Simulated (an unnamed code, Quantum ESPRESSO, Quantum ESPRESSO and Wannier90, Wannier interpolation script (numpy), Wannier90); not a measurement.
**Berry curvature and Hall response of FeCo**

Aim: the intrinsic anomalous Hall and Nernst conductivities of FeCo, and how far they are converged.

Calculated with Quantum ESPRESSO and Wannier90; PBEsol, plane waves, spinors with spin–orbit coupling; Wannier interpolation.

Report form: the programs' logs are mostly left out.

**1. Set-up**

Symmetry: Cmmm, No. 65, orthorhombic system. Conventional cell: a = 2.833 Å, b = 4.014 Å, c = 3.995 Å, α = 90.00°, β = 90.00°, γ = 90.00°. Nearest to Fe lie 4 Co at 2.45 Å and 4 Fe at 2.46 Å. Co has 4 Fe at 2.45 Å and 4 Co at 2.46 Å nearest. Farther neighbours are not listed.

The cell is taken from the Materials Project. The cell comes from a database of computed structures and need not be a phase that has been made.

**2. SCF on spinors**

Anomalous and spin Hall currents need spin–orbit coupling here, so the states are spinors from the start. The run fixes the density and the energy scale for the windows of the Wannier step. With the coupling on, the direction of the moments lowers the symmetry and decides which components may be finite.

Starting order: parallel moments, majority spin along (0.00, 0.00, 1.00).

Contents of scf.in:

```
&control
  calculation = 'scf', prefix = 'w', outdir = './tmp', pseudo_dir = './pseudo'
/
&system
  ibrav = 0, nat = 2, ntyp = 2
  ecutwfc = 66
  occupations = 'smearing', smearing = 'fd', degauss = 0.003675
  nbnd = 55
  noncolin = .true., lspinorb = .true.
  starting_magnetization(1) = 0.262, angle1(1) = 0.0000, angle2(1) = 0.0000
  starting_magnetization(2) = 0.176, angle1(2) = 0.0000, angle2(2) = 0.0000
/
&electrons
  conv_thr = 1e-09, mixing_beta = 0.4, mixing_mode = 'TF', electron_maxstep = 100
/
CELL_PARAMETERS angstrom
 1.41672541 -2.00724855 0.00000000
 1.41672541 2.00724855 0.00000000
 0.00000000 0.00000000 3.99452023
ATOMIC_SPECIES
 Fe 1.0 Fe.upf
 Co 1.0 Co.upf
ATOMIC_POSITIONS crystal
 Fe 0.50000000 0.50000000 0.50000000
 Co 0.00000000 0.00000000 0.00000000
K_POINTS automatic
 9 9 5 0 0 0
```

Run with:

```
$ OMP_NUM_THREADS=1 mpirun -n 2 pw.x -nk 2 -in scf.in > scf.out
```

Elapsed: 99 s, on 2 MPI ranks of Arm Neoverse V1, shared host.

Read from the output:

```
Fermi energy           : 18.58 eV
magnetization          : 0, 0, 4.31 μB
absolute magnetization : 4.58 μB
```

Spin moment in the sphere by atom:

```csv
atom,x (μB),y (μB),z (μB),size
Fe1,0.00,0.00,2.62,2.62
Co2,0.00,0.00,1.80,1.80
```

The run ends ferromagnetic, in the typed pattern.

**3. States along a path**

A path that lies mostly off the mesh serves as the test of the interpolation.

Contents of bands.in:

```
&control
  calculation = 'bands', prefix = 'w', outdir = './tmp', pseudo_dir = './pseudo', verbosity = 'low'
/
&system
  ibrav = 0, nat = 2, ntyp = 2
  ecutwfc = 66
  occupations = 'smearing', smearing = 'fd', degauss = 0.003675
  nbnd = 55
  noncolin = .true., lspinorb = .true.
  starting_magnetization(1) = 0.262, angle1(1) = 0.0000, angle2(1) = 0.0000
  starting_magnetization(2) = 0.176, angle1(2) = 0.0000, angle2(2) = 0.0000
/
&electrons
  conv_thr = 1e-09, mixing_beta = 0.4, mixing_mode = 'TF', electron_maxstep = 100, diago_full_acc = .true.
/
CELL_PARAMETERS angstrom
 1.41672541 -2.00724855 0.00000000
 1.41672541 2.00724855 0.00000000
 0.00000000 0.00000000 3.99452023
ATOMIC_SPECIES
 Fe 1.0 Fe.upf
 Co 1.0 Co.upf
ATOMIC_POSITIONS crystal
 Fe 0.50000000 0.50000000 0.50000000
 Co 0.00000000 0.00000000 0.00000000
K_POINTS crystal_b
6
 0.00000000 0.00000000 0.00000000 10
 -0.50000000 0.50000000 0.00000000 10
 -0.37454006 0.62545994 0.00000000 10
 0.37454006 0.37454006 0.00000000 10
 0.00000000 0.00000000 0.00000000 10
 0.00000000 0.00000000 0.50000000 10
```

Run with:

```
$ OMP_NUM_THREADS=1 mpirun -n 2 pw.x -nk 2 -in bands.in > bands.out
```

The job ended after 35 s (2 MPI ranks; 70 s of CPU time).

**4. Non-self-consistent run**

This interface needs every point of a uniform mesh, without symmetry, and many empty states for the outer window.

Contents of nscf.in:

```
&control
  calculation = 'nscf', prefix = 'w', outdir = './tmp', pseudo_dir = './pseudo', verbosity = 'low'
/
&system
  ibrav = 0, nat = 2, ntyp = 2
  ecutwfc = 66
  occupations = 'smearing', smearing = 'fd', degauss = 0.003675
  nbnd = 90
  noncolin = .true., lspinorb = .true.
  starting_magnetization(1) = 0.262, angle1(1) = 0.0000, angle2(1) = 0.0000
  starting_magnetization(2) = 0.176, angle1(2) = 0.0000, angle2(2) = 0.0000
  nosym = .true., noinv = .true.
/
&electrons
  conv_thr = 1e-09, mixing_beta = 0.4, mixing_mode = 'TF', electron_maxstep = 100, diago_full_acc = .true.
/
CELL_PARAMETERS angstrom
 1.41672541 -2.00724855 0.00000000
 1.41672541 2.00724855 0.00000000
 0.00000000 0.00000000 3.99452023
ATOMIC_SPECIES
 Fe 1.0 Fe.upf
 Co 1.0 Co.upf
ATOMIC_POSITIONS crystal
 Fe 0.50000000 0.50000000 0.50000000
 Co 0.00000000 0.00000000 0.00000000
K_POINTS crystal
144
 0.0000000000 0.0000000000 0.0000000000 0.00694444
 0.0000000000 0.0000000000 0.2500000000 0.00694444
 0.0000000000 0.0000000000 0.5000000000 0.00694444
 ... (the rest of the uniform mesh)
```

Run with:

```
$ OMP_NUM_THREADS=1 mpirun -n 2 pw.x -nk 2 -in nscf.in > nscf.out
```

Wall time 3.5 min (2 MPI ranks).

**5. Overlaps, projections and spin matrices**

Overlaps between neighbouring points give spreads and the position operator; the spin matrices serve the spin current.

Contents of pw2wan.in:

```
&inputpp
  outdir = './tmp', prefix = 'w', seedname = 'w'
  write_mmn = .true., write_amn = .true., write_spn = .true., spn_formatted = .true.
/
```

Run with:

```
$ OMP_NUM_THREADS=1 mpirun -n 2 pw2wannier90.x -in pw2wan.in > pw2wannier90.out
```

The job ended after 60 s (2 MPI ranks; 2 min of CPU time).

**6. Wannier90**

The subspace is chosen for smoothness across the zone with the frozen states kept; with no localisation steps the functions are the projections of the trial orbitals on that subspace.

Contents of w.win:

```
num_wann = 36
num_bands = 74
exclude_bands = 1-16
dis_win_max = 69.14
dis_froz_max = 21.58
dis_num_iter = 100
dis_conv_tol = 1e-7
dis_mix_ratio = 0.8
num_iter = 0
conv_tol = 1e-6
conv_window = 4
num_print_cycles = 50
guiding_centres = true
spinors = true
spn_formatted = true
write_u_matrices = true
begin projections
f=0.500000,0.500000,0.500000:s;p;d
f=0.000000,0.000000,0.000000:s;p;d
end projections
begin unit_cell_cart
ang
 1.41672541 -2.00724855 0.00000000
 1.41672541 2.00724855 0.00000000
 0.00000000 0.00000000 3.99452023
end unit_cell_cart
begin atoms_frac
Fe 0.50000000 0.50000000 0.50000000
Co 0.00000000 0.00000000 0.00000000
end atoms_frac
mp_grid = 6 6 4
begin kpoints
 0.0000000000 0.0000000000 0.0000000000
 0.0000000000 0.0000000000 0.2500000000
 0.0000000000 0.0000000000 0.5000000000
 ... (the rest of the uniform mesh)
end kpoints
```

Run with:

```
$ OMP_NUM_THREADS=1 mpirun -n 2 wannier90.x w > wannier90.out
```

Numbers from this step:

```
gauge-invariant spread : 19.56 Å²
diagonal spread        : 1.52e-5 Å²
off-diagonal spread    : 16.33 Å²
total spread           : 35.89 Å²
```

**7. Check of the interpolation**

Before any sum the model is held against the path.

Contents of w.win:

```
(the same file with)
geninterp = true
```

Run with:

```
$ OMP_NUM_THREADS=1 postw90.x w > geninterp.out
```

Wannier model against the run's bands. The electronic bands at the labelled points (eV, zero at the Fermi level; # counts the bands kept):

| point | #14 | #15 | #16 | #17 | #18 | #19 | #20 | #21 |
| --- | --- | --- | --- | --- | --- | --- | --- | --- |
| Γ | -1.07 | -0.98 | -0.79 | -0.43 | -0.09 | 0.01 | 0.37 | 0.37 |
| halfway | -1.65 | -1.40 | -0.88 | -0.56 | 0.19 | 0.55 | 0.66 | 1.01 |
| Y | -0.28 | -0.17 | -0.08 | 0.73 | 1.05 | 1.17 | 1.72 | 1.74 |
| halfway | -0.82 | -0.79 | 0.76 | 1.13 | 1.18 | 1.37 | 1.40 | 1.64 |
| C0 | -1.52 | -1.06 | 0.58 | 0.65 | 0.81 | 1.20 | 1.38 | 3.22 |
| halfway | -1.65 | -1.46 | -1.23 | 0.02 | 0.50 | 1.24 | 1.28 | 1.68 |
| Σ0 | -1.52 | -1.06 | 0.58 | 0.65 | 0.81 | 1.20 | 1.38 | 3.22 |
| halfway | -1.61 | -1.22 | -0.81 | -0.77 | -0.66 | -0.18 | 0.63 | 1.34 |
| Γ | -1.07 | -0.98 | -0.79 | -0.43 | -0.09 | 0.01 | 0.37 | 0.37 |
| halfway | -1.59 | -1.26 | -0.95 | -0.89 | -0.77 | -0.76 | 0.23 | 0.37 |
| Z | -1.77 | -1.61 | -1.59 | -1.14 | -0.84 | -0.28 | -0.02 | 0.36 |

The same for DFT:

```csv
point,#14,#15,#16,#17,#18,#19,#20,#21
Γ,-1.07,-0.98,-0.79,-0.43,-0.09,0.01,0.37,0.37
Y,-0.28,-0.17,-0.08,0.73,1.05,1.17,1.72,1.74
C0,-1.51,-1.06,0.60,0.65,0.81,1.19,1.39,3.26
Σ0,-1.51,-1.06,0.60,0.65,0.81,1.19,1.39,3.26
Γ,-1.07,-0.98,-0.79,-0.43,-0.09,0.01,0.37,0.37
Z,-1.77,-1.61,-1.59,-1.14,-0.84,-0.28,-0.02,0.36
```

This step gave:

```
miss along the path near the Fermi energy, r.m.s.  : 0.013 eV
miss along the path near the Fermi energy, largest : 0.1052 eV
```

**8. Hall conductivity by postw90**

postw90 sums the same curvature point by point at zero temperature, here on a coarse mesh as a check of size and sign.

Contents of w.win:

```
(the same file with)
berry = true
berry_task = ahc
berry_kmesh = 14 14 8
berry_curv_adpt_kmesh = 3
berry_curv_adpt_kmesh_thresh = 50
fermi_energy_min = 17.5838
fermi_energy_max = 19.5838
fermi_energy_step = 0.1
```

Run with:

```
$ OMP_NUM_THREADS=1 mpirun -n 2 postw90.x w > ahc.out
```

T = 0 K, mesh [14, 14, 8]. Table of anomalous Hall conductivity, xy by shift of the Fermi energy, zero at the Fermi energy typed for the model:

```
shift of the Fermi energy (eV)  anomalous Hall conductivity, xy (S/cm)
                        -1.000                                    -403
                        -0.900                                    -292
                        -0.800                                    -448
                        -0.700                                    -458
                        -0.600                                    -888
                        -0.500                                    -474
                        -0.400                                    -558
                        -0.300                                    -509
                        -0.200                                    -349
                        -0.100                                    -380
                         0.000                                    -666
                         0.100                                    -622
                         0.200                                    -319
                         0.300                                    -410
                         0.400                                    -172
                         0.500                                   -33.1
                         0.600                                    -114
                         0.700                                    -345
                         0.800                                    -109
                         0.900                                    59.7
                         1.000                                    -184
```

The scan is centred on the Fermi energy typed for the model. At zero temperature and on this coarse mesh it is a rough check: at zero shift it gives (0, 0, -666) S/cm, and the dense sum at 300 K, made further on, gives (0, 0, -835) at a Fermi energy moved by -32 meV.

(Continued in part 2 of 2.)

[Logs and program files are shortened in this print: banners, set-up blocks, solver, clock and traceback lines can be left out without a mark of their own.]

[Logs are printed without paths, hosts, clocks, repeated set-up lines and the standing remarks that a program may print on its own settings, such as how far it seeks lower states.]

[Hosts, paths, dates, database ids (printed as entryN), source tags and the programs' standing remarks are cut or masked in the printed files.]

[Where a cell is said to come from a database of computed structures, the database is the Materials Project.]

[Lattice constants of own cells that a recipe calls measured were typed without a cited source.]

[This study's Quantum ESPRESSO runs used version 7.5.]
